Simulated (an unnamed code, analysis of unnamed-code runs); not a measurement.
**Sn_Si (0) in a 54-atom cell of SiC (F-43m)**

How does the lattice of SiC (F-43m) respond to Sn_Si at charge 0, and which states lie at the filling edge? The model is a cell of 54 host atoms with 1 Si taken out and 1 Sn put in.

Program: the unnamed code. Level of theory: plane-wave PAW DFT, PBE; relaxation and single points of a defect supercell. Results are calculated unless marked as measured.

**1. Set-up**

The cell holds 54 atoms: 26 Si, 27 C and 1 Sn. Its edges and angles: a = 9.290 Å, b = 9.290 Å, c = 9.290 Å, α = 60.0°, β = 60.0°, γ = 60.0°. It derives from SiC (space group F-43m). Nearest the centre at fractional (0.333, 0.667, 0.667): Sn35 at 0.00 Å, C18 at 1.90 Å, C36 at 1.90 Å, C30 at 1.90 Å, C34 at 1.90 Å, Si25 at 3.10 Å, Si47 at 3.10 Å, Si53 at 3.10 Å.

Known beforehand: the electronic dielectric constant, 7.06, and the static one, 10.43, computed on the host (DFPT, PBEsol, on the r2SCAN cell), and a cell off the functional's own equilibrium shifts the ionic part.

The cell's shortest repeat is 9.3 Å.

**2. Relaxing the atoms, PBE**

Each atom starts 0.05 Å or so off its site in a random direction: a symmetric start keeps its symmetry, and would miss off-centre moves and Jahn–Teller distortions. Forces are taken at the zone centre alone.

q0.relax_smeared/input.yaml reads:

```yaml
crystal:
  lattice:
    - [0.0, 6.56908479, 6.56908479]
    - [6.56908479, 0.0, 6.56908479]
    - [6.56908479, 6.56908479, 0.0]
  atoms:
    - { symbol: Si, position: [0.0, 0.0, 0.0] }
    - { symbol: C, position: [0.08333333, 0.08333333, 0.08333333] }
    - { symbol: Si, position: [0.0, 0.0, 0.33333333] }
    - { symbol: C, position: [0.08333333, 0.08333333, 0.41666667] }
    - { symbol: Si, position: [0.0, 0.0, 0.66666667] }
    - { symbol: C, position: [0.08333333, 0.08333333, 0.75] }
    - { symbol: Si, position: [0.0, 0.33333333, 0.0] }
    - { symbol: C, position: [0.08333333, 0.41666667, 0.08333333] }
    - { symbol: Si, position: [0.0, 0.33333333, 0.33333333] }
    - { symbol: C, position: [0.08333333, 0.41666667, 0.41666667] }
    - { symbol: Si, position: [0.0, 0.33333333, 0.66666667] }
    - { symbol: C, position: [0.08333333, 0.41666667, 0.75] }
    - { symbol: Si, position: [0.0, 0.66666667, 0.0] }
    - { symbol: C, position: [0.08333333, 0.75, 0.08333333] }
    - { symbol: Si, position: [0.0, 0.66666667, 0.33333333] }
    - { symbol: C, position: [0.08333333, 0.75, 0.41666667] }
    - { symbol: Si, position: [0.0, 0.66666667, 0.66666667] }
    - { symbol: C, position: [0.08333333, 0.75, 0.75] }
    - { symbol: Si, position: [0.33333333, 0.0, 0.0] }
    - { symbol: C, position: [0.41666667, 0.08333333, 0.08333333] }
    - { symbol: Si, position: [0.33333333, 0.0, 0.33333333] }
    - { symbol: C, position: [0.41666667, 0.08333333, 0.41666667] }
    - { symbol: Si, position: [0.33333333, 0.0, 0.66666667] }
    - { symbol: C, position: [0.41666667, 0.08333333, 0.75] }
    - { symbol: Si, position: [0.33333333, 0.33333333, 0.0] }
    - { symbol: C, position: [0.41666667, 0.41666667, 0.08333333] }
    - { symbol: Si, position: [0.33333333, 0.33333333, 0.33333333] }
    - { symbol: C, position: [0.41666667, 0.41666667, 0.41666667] }
    - { symbol: Si, position: [0.33333333, 0.33333333, 0.66666667] }
    - { symbol: C, position: [0.41666667, 0.41666667, 0.75] }
    - { symbol: Si, position: [0.33333333, 0.66666667, 0.0] }
    - { symbol: C, position: [0.41666667, 0.75, 0.08333333] }
    - { symbol: Si, position: [0.33333333, 0.66666667, 0.33333333] }
    - { symbol: C, position: [0.41666667, 0.75, 0.41666667] }
    - { symbol: Sn, position: [0.33333333, 0.66666667, 0.66666667] }
    - { symbol: C, position: [0.41666667, 0.75, 0.75] }
    - { symbol: Si, position: [0.66666667, 0.0, 0.0] }
    - { symbol: C, position: [0.75, 0.08333333, 0.08333333] }
    - { symbol: Si, position: [0.66666667, 0.0, 0.33333333] }
    - { symbol: C, position: [0.75, 0.08333333, 0.41666667] }
    - { symbol: Si, position: [0.66666667, 0.0, 0.66666667] }
    - { symbol: C, position: [0.75, 0.08333333, 0.75] }
    - { symbol: Si, position: [0.66666667, 0.33333333, 0.0] }
    - { symbol: C, position: [0.75, 0.41666667, 0.08333333] }
    - { symbol: Si, position: [0.66666667, 0.33333333, 0.33333333] }
    - { symbol: C, position: [0.75, 0.41666667, 0.41666667] }
    - { symbol: Si, position: [0.66666667, 0.33333333, 0.66666667] }
    - { symbol: C, position: [0.75, 0.41666667, 0.75] }
    - { symbol: Si, position: [0.66666667, 0.66666667, 0.0] }
    - { symbol: C, position: [0.75, 0.75, 0.08333333] }
    - { symbol: Si, position: [0.66666667, 0.66666667, 0.33333333] }
    - { symbol: C, position: [0.75, 0.75, 0.41666667] }
    - { symbol: Si, position: [0.66666667, 0.66666667, 0.66666667] }
    - { symbol: C, position: [0.75, 0.75, 0.75] }
  host:
    repeats: [3, 3, 3]
    atoms:
      - { symbol: Si, position: [0.0, 0.0, 0.0] }
      - { symbol: C, position: [0.25, 0.25, 0.25] }
basis:
  ecutwfc: 420
  xc_grid: 2
hamiltonian:
  xc: pbe
  pseudopotentials: { kind: paw, paw: { folder: soft_1 } }
kpoints:
  mp_grid: { grid: [1, 1, 1] }
scf:
  occupations: { method: fermi_dirac, width: 0.01 }
  max_iter: 100
output:
  forces: true
  charged_corrections:
    epsilon: 7.06
    static_epsilon: 10.43
    defect_position: [0.333333, 0.666667, 0.666667]
relax:
  f_tol: 0.01
  max_steps: 80
  random_displacement: { amplitude: 0.05, seed: 3200 }
checkpoint:
  write: "../q0.relax_smeared.run"
  compress: false
  write_wavefunctions: true
  write_every: 100000
```

Started as:

```
> dft run input.yaml --threads 4 --pin off --max-ram 7536MiB --backend cpu --events-out ev --progress --plain --runs-dir out
```

Numbers of over 12 decimals in the logs are rounded to 6 here.

The log of the run:

```text
[... repeated set-up lines and file paths are left out, and long positions are rounded to six places ...]
Engine: dft, aarch64-unknown-linux-gnu
Pseudopotentials: kind: paw
Pseudopotential: Si, paw, valence charge 4, recommended cutoff 420 eV (normal), soft_1/Si.paw
Pseudopotential: C, paw, valence charge 4, recommended cutoff 420 eV (normal), soft_1/C.paw
Pseudopotential: Sn, paw, valence charge 14, recommended cutoff 420 eV (normal), soft_1/Sn.paw
Functional definition: PBE
  parameter kappa = 0.804
  parameter beta = 0.066725
  exchange = pbe_x(kappa = kappa, mu = beta*pi^2/3)
  correlation = pbe_c(beta = beta)
Crystal: 54 atoms, lattice volume = 566.950 Å³
Basis set: ecut = 420 eV, 11017 PW (Γ), exchange–correlation on 128×128×128 points (8 copies of the dense FFT grid, shifted against one another)
Bands: 167, of which v1, the nominal top of the filled ones, is band 113 counted from 1 (112 counted from 0)
Symmetry: 1 space group operations
k-points: 1
Non-local potential: Si, projectors of the file, l = 0: 2, l = 1: 2, l = 2: 1
Non-local potential: C, projectors of the file, l = 0: 2, l = 1: 2, l = 2: 1
Non-local potential: Sn, projectors of the file, l = 0: 2, l = 1: 2, l = 2: 2, l = 3: 1
PAW form: soft (Blöchl's): semilocal exchange-correlation on the pseudo side does not see the compensation charge
PAW one-centre angular grid: Si, 110 points (default); XC on 64 Gauss nodes
PAW one-centre angular grid: C, 110 points (default); XC on 64 Gauss nodes
PAW one-centre angular grid: Sn, 590 points (default); XC on 64 Gauss nodes
Initial density: superposition of atomic densities (chi_scale 0.1, normalization cell, long waves kept (reshape's long-wave potential 0.05 eV rms))
Initial wavefunctions: pseudopotential atomic-orbital guess
Functional: x = pbe(κ = 0.804, μ = 0.219515), c = pbe(β = 0.066725)
SCF iter   1: F=—  HF=-29367.653769 eV  |F-HF|=—  |Δ(HF+E_count)|=         —  Δρ=1.45e-1  dr2=1.48e2  ethr=3.10e-3  ⟨swp⟩=6.0  Hψ=752  notcnv=0  defer=17
preconditioner: auto → Resta (q_TF=auto, 2.341 Å⁻¹)  ε∞=4.2  [insulator: Δε(μ)=4.194 eV  Ē_g=13.080 eV  σ=0.010 eV  W_gap=1.00  n_scr=112 (ndim 8)  ℏωp=23.4 eV  f_vac=0.000  D(μ)=0.00/eV (n_scr^D=0)  ε∞_Penn≈4.2]
SCF iter   2: F=—  HF=-29323.896588 eV  |F-HF|=—  |Δ(HF+E_count)|=    4.38e1  Δρ=4.98e-2  dr2=1.33e1  ethr=3.10e-3  ⟨swp⟩=3.0  Hψ=352  notcnv=0  defer=48
SCF iter   3: F=—  HF=-29321.046021 eV  |F-HF|=—  |Δ(HF+E_count)|=    2.85e0  Δρ=1.98e-2  dr2=1.49e0  ethr=3.10e-3  ⟨swp⟩=2.0  Hψ=260  notcnv=0  defer=48
SCF iter   4: F=—  HF=-29321.015807 eV  |F-HF|=—  |Δ(HF+E_count)|=   3.02e-2  Δρ=2.02e-3  dr2=2.33e-2  ethr=6.59e-4  ⟨swp⟩=3.0  Hψ=231  notcnv=0  defer=48
SCF iter   5: F=—  HF=-29321.029276 eV  |F-HF|=—  |Δ(HF+E_count)|=   1.35e-2  Δρ=7.94e-4  dr2=3.57e-3  ethr=1.03e-5  ⟨swp⟩=3.0  Hψ=244  notcnv=0  defer=48
SCF iter   6: F=—  HF=-29321.029850 eV  |F-HF|=—  |Δ(HF+E_count)|=   5.74e-4  Δρ=1.96e-4  dr2=2.19e-4  ethr=1.58e-6  ⟨swp⟩=2.0  Hψ=238  notcnv=0  defer=48
SCF iter   7: F=—  HF=-29321.030293 eV  |F-HF|=—  |Δ(HF+E_count)|=   4.43e-4  Δρ=3.90e-5  dr2=7.76e-6  ethr=9.71e-8  ⟨swp⟩=2.0  Hψ=250  notcnv=0  defer=48
SCF iter   8: F=-29321.030295 eV  HF=-29321.030296 eV  |F-HF|=6.43e-7  |Δ(HF+E_count)|=   2.21e-6  Δρ=1.12e-5  dr2=8.07e-7  ethr=1.11e-9  ⟨swp⟩=5.0  Hψ=589  notcnv=0
SCF 1 converged in 8 iterations: F = -29321.030295 eV  dr2 = 8.07e-7
  greatest PAW one-centre occupation: 0.992 electrons in one spin orbital (limit 2), on the Sn atom at site 34 (counted from 0), in its partial waves of l = 2
relax step   1: F+E_penalty+E_count = -29321.03029493 eV  Δ(F+E_penalty+E_count) = +0.000e0 eV  max|allowed force component| = 5.039e0 eV/Å  Δτ_max = 0.0000 Å  (8 SCF iters, dr2 threshold 2.50e-6 eV, accepted)
[... the SCF cycles and remarks between the steps are left out from here to the last step ...]
relax step   2: F+E_penalty+E_count = -29324.62768211 eV  Δ(F+E_penalty+E_count) = -3.597e0 eV  max|allowed force component| = 1.243e0 eV/Å  Δτ_max = 0.1824 Å  (5 SCF iters, dr2 threshold 1.00e-4 eV, accepted)
relax step   3: F+E_penalty+E_count = -29325.22226048 eV  Δ(F+E_penalty+E_count) = -5.946e-1 eV  max|allowed force component| = 2.699e-1 eV/Å  Δτ_max = 0.0475 Å  (5 SCF iters, dr2 threshold 9.65e-5 eV, accepted)
relax step   4: F+E_penalty+E_count = -29325.24050000 eV  Δ(F+E_penalty+E_count) = -1.824e-2 eV  max|allowed force component| = 8.667e-3 eV/Å  Δτ_max = 0.0193 Å  (5 SCF iters, dr2 threshold 4.55e-6 eV, accepted)
iter 1 solved again at ethr=3.76e-10 eV; its pass at ethr=3.10e-3 eV (dr2=8.50e-7 eV) is discarded
SCF iter   1: F=—  HF=-29325.240509 eV  |F-HF|=—  |Δ(HF+E_count)|=         —  Δρ=1.06e-5  dr2=8.48e-7  ethr=3.76e-10  ⟨swp⟩=1.0  Hψ=467  notcnv=0  defer=48
SCF iter   2: F=—  HF=-29325.240500 eV  |F-HF|=—  |Δ(HF+E_count)|=   8.63e-6  Δρ=6.40e-6  dr2=2.97e-7  ethr=3.75e-10  ⟨swp⟩=3.0  Hψ=229  notcnv=0  defer=48
SCF iter   3: F=-29325.240500 eV  HF=-29325.240500 eV  |F-HF|=5.59e-9  |Δ(HF+E_count)|=   3.50e-8  Δρ=1.90e-6  dr2=2.43e-8  ethr=4.42e-11  ⟨swp⟩=3.0  Hψ=580  notcnv=0
SCF 5 converged in 3 iterations: F = -29325.240500 eV  dr2 = 2.43e-8
relax step   5: F+E_penalty+E_count = -29325.24050026 eV  Δ(F+E_penalty+E_count) = -2.640e-7 eV  max|allowed force component| = 8.769e-3 eV/Å  Δτ_max = 0.0000 Å  (3 SCF iters, accepted)
NSCF: frozen V_eff on 1 k-points
the band table was solved once a step of the walk had ended and its energy, with any forces and stress, was formed, with the checks that follow a solve (966 applications of the Hamiltonian). They found nothing against the state; [...]
SCF converged after 3 iterations
Free energy (F): -29325.240500 eV
Harris-Foulkes:  -29325.240500 eV  (|F-HF|=5.59e-9)
Internal energy: -29325.240500 eV  (E = F + TS)
E sigma→0 (E₀):  -29325.240500 eV
Fermi energy:    11.026135 eV
--- Per-component energies (eV) ---
  E_band       = 739.463853
  E_kinetic    = 3773.427718
  E_local      = -4000.316360  (includes V_loc(G=0)·N_el)
  E_nonlocal   = 1328.092503
  E_hartree    = 1594.438059
  E_xc         = -2920.805857
  E_vxc        = -2965.933591  (∫ρ·V_xc dr)
  E_paw        = -20379.770957  (= ΣΔE_a)
  E_vpaw       = -584.681849  (= ΣTr[D̂ρ^β])
  E_aug_tail   = 0.001669  (compensation charges beyond the density's cutoff)
  E_ewald      = -8720.307275
  E_smearing   = -0.000000  (= −TS)
  E_closure    = 0.000000  (closes the sum)
  Σ components = -29325.240500   (vs F -29325.240500, Δ=0.00e0)
--- Forces (eV/Å), atoms counted from 1 ---
  atom   1  Si     0.00047991     0.00026873     0.00102526
  atom   2  C     -0.00115332    -0.00042160     0.00079303
  [... 15 atoms left out ...]
  atom  18  C     -0.00633029     0.00675165     0.00613477
  [... 4 atoms left out ...]
  atom  23  Si    -0.00205811     0.00071790    -0.00191217
  [... 1 atom left out ...]
  atom  25  Si    -0.00050784    -0.00301408     0.00262909
  [... 4 atoms left out ...]
  atom  30  C      0.00847614    -0.00725765     0.00628031
  atom  31  Si    -0.00321613    -0.00259068     0.00094750
  [... 2 atoms left out ...]
  atom  34  C      0.00876883     0.00727051    -0.00694882
  atom  35  Sn    -0.00064204     0.00234046    -0.00118250
  atom  36  C     -0.00659279    -0.00713867    -0.00682626
  [... 10 atoms left out ...]
  atom  47  Si     0.00201194    -0.00304212    -0.00101336
  [... 5 atoms left out ...]
  atom  53  Si     0.00011541    -0.00256277    -0.00383609
  [... 1 atom left out ...]
  max |Σ_I F_I| component: 1.33e-5 eV/Å
--- Band table (eV) ---
  k-point 0: bands = ["-11.0830", "-11.0830", "-11.0830", "-10.9325", [... 159 left out ...] "17.5722", "17.5723", "18.2033", "18.7339"]
--- Relaxed structure (5 steps of the walk, 5 accepted, 0 SCFs on fresh bases) ---
  F+E_penalty+E_count = -29325.24050026 eV   max|allowed force component| = 8.769e-3 eV/Å
  atoms:
    - { symbol: Si, position: [-0.000255, 0.001280, -0.000993] }
    - { symbol: C, position: [0.083146, 0.084603, 0.082343] }
    [... 15 atoms left out ...]
    - { symbol: C, position: [0.057859, 0.759703, 0.757429] }
    [... 4 atoms left out ...]
    - { symbol: Si, position: [0.333924, 0.003832, 0.666551] }
    [... 1 atom left out ...]
    - { symbol: Si, position: [0.333935, 0.330372, 0.001540] }
    [... 4 atoms left out ...]
    - { symbol: C, position: [0.424824, 0.392745, 0.757406] }
    - { symbol: Si, position: [0.333920, 0.668836, 0.001547] }
    [... 2 atoms left out ...]
    - { symbol: C, position: [0.424811, 0.759693, 0.390440] }
    - { symbol: Sn, position: [0.333074, 0.667976, 0.665659] }
    - { symbol: C, position: [0.424807, 0.759707, 0.757418] }
    [... 10 atoms left out ...]
    - { symbol: Si, position: [0.668947, 0.330368, 0.666550] }
    [... 5 atoms left out ...]
    - { symbol: Si, position: [0.668935, 0.668837, 0.666545] }
    [... 1 atom left out ...]
```

Elapsed: 22 s, on 4 threads of Arm Neoverse N1, shared host; peak memory 0.68 GiB.

Relaxation path:

| step | energy less that of the first step (eV) | largest force component (eV/Å) |
| --- | --- | --- |
| 1 | 0.0000 | 5.0386 |
| 2 | -3.5974 | 1.2425 |
| 3 | -4.1920 | 0.2699 |
| 4 | -4.2102 | 0.0087 |
| 5 | -4.2102 | 0.0088 |

The atoms that moved most (Å, from the sites as typed, ahead of the random displacement, the mean shift of all atoms taken out):

| atom | dx | dy | dz | length |
| --- | --- | --- | --- | --- |
| C34 | -0.111 | -0.111 | 0.110 | 0.192 |
| C30 | -0.111 | 0.110 | -0.110 | 0.191 |
| C36 | 0.110 | 0.110 | 0.110 | 0.191 |
| C18 | 0.110 | -0.110 | -0.110 | 0.191 |
| Si33 | -0.022 | -0.022 | 0.011 | 0.034 |
| Si47 | -0.022 | 0.022 | -0.011 | 0.034 |
| Si53 | 0.011 | 0.022 | 0.022 | 0.034 |
| Si51 | -0.022 | -0.011 | 0.022 | 0.034 |

The largest force component ends at 0.0088 eV/Å, within the tolerance of 0.01 eV/Å. The energy fell by 4.21 eV, counted from the randomly displaced start.

Neighbours of Sn35 at the end:

| atom | distance (Å) |
| --- | --- |
| C18 | 2.088 |
| C34 | 2.088 |
| C36 | 2.088 |
| C30 | 2.088 |
| Si21 | 3.128 |
| Si51 | 3.128 |
| Si5 | 3.128 |
| Si17 | 3.128 |
| Si23 | 3.128 |
| Si33 | 3.128 |
| Si29 | 3.128 |
| Si53 | 3.128 |
| Si31 | 3.128 |
| Si47 | 3.128 |
| Si25 | 3.128 |
| Si13 | 3.128 |

(Continued in part 2 of 2.)

[Logs are printed without paths, hosts, clocks, repeated set-up lines and the standing remarks that a program may print on its own settings, such as how far it seeks lower states.]

[Hosts, paths, dates, database ids (printed as entryN), source tags and the programs' standing remarks are cut or masked in the printed files.]

[A defect's name tells the site on which it was built; relaxed atoms can leave that site.]

[For some hosts the program warned that the k-mesh of the response run may be too coarse for force constants and the static dielectric constant; such warnings are not shown here.]
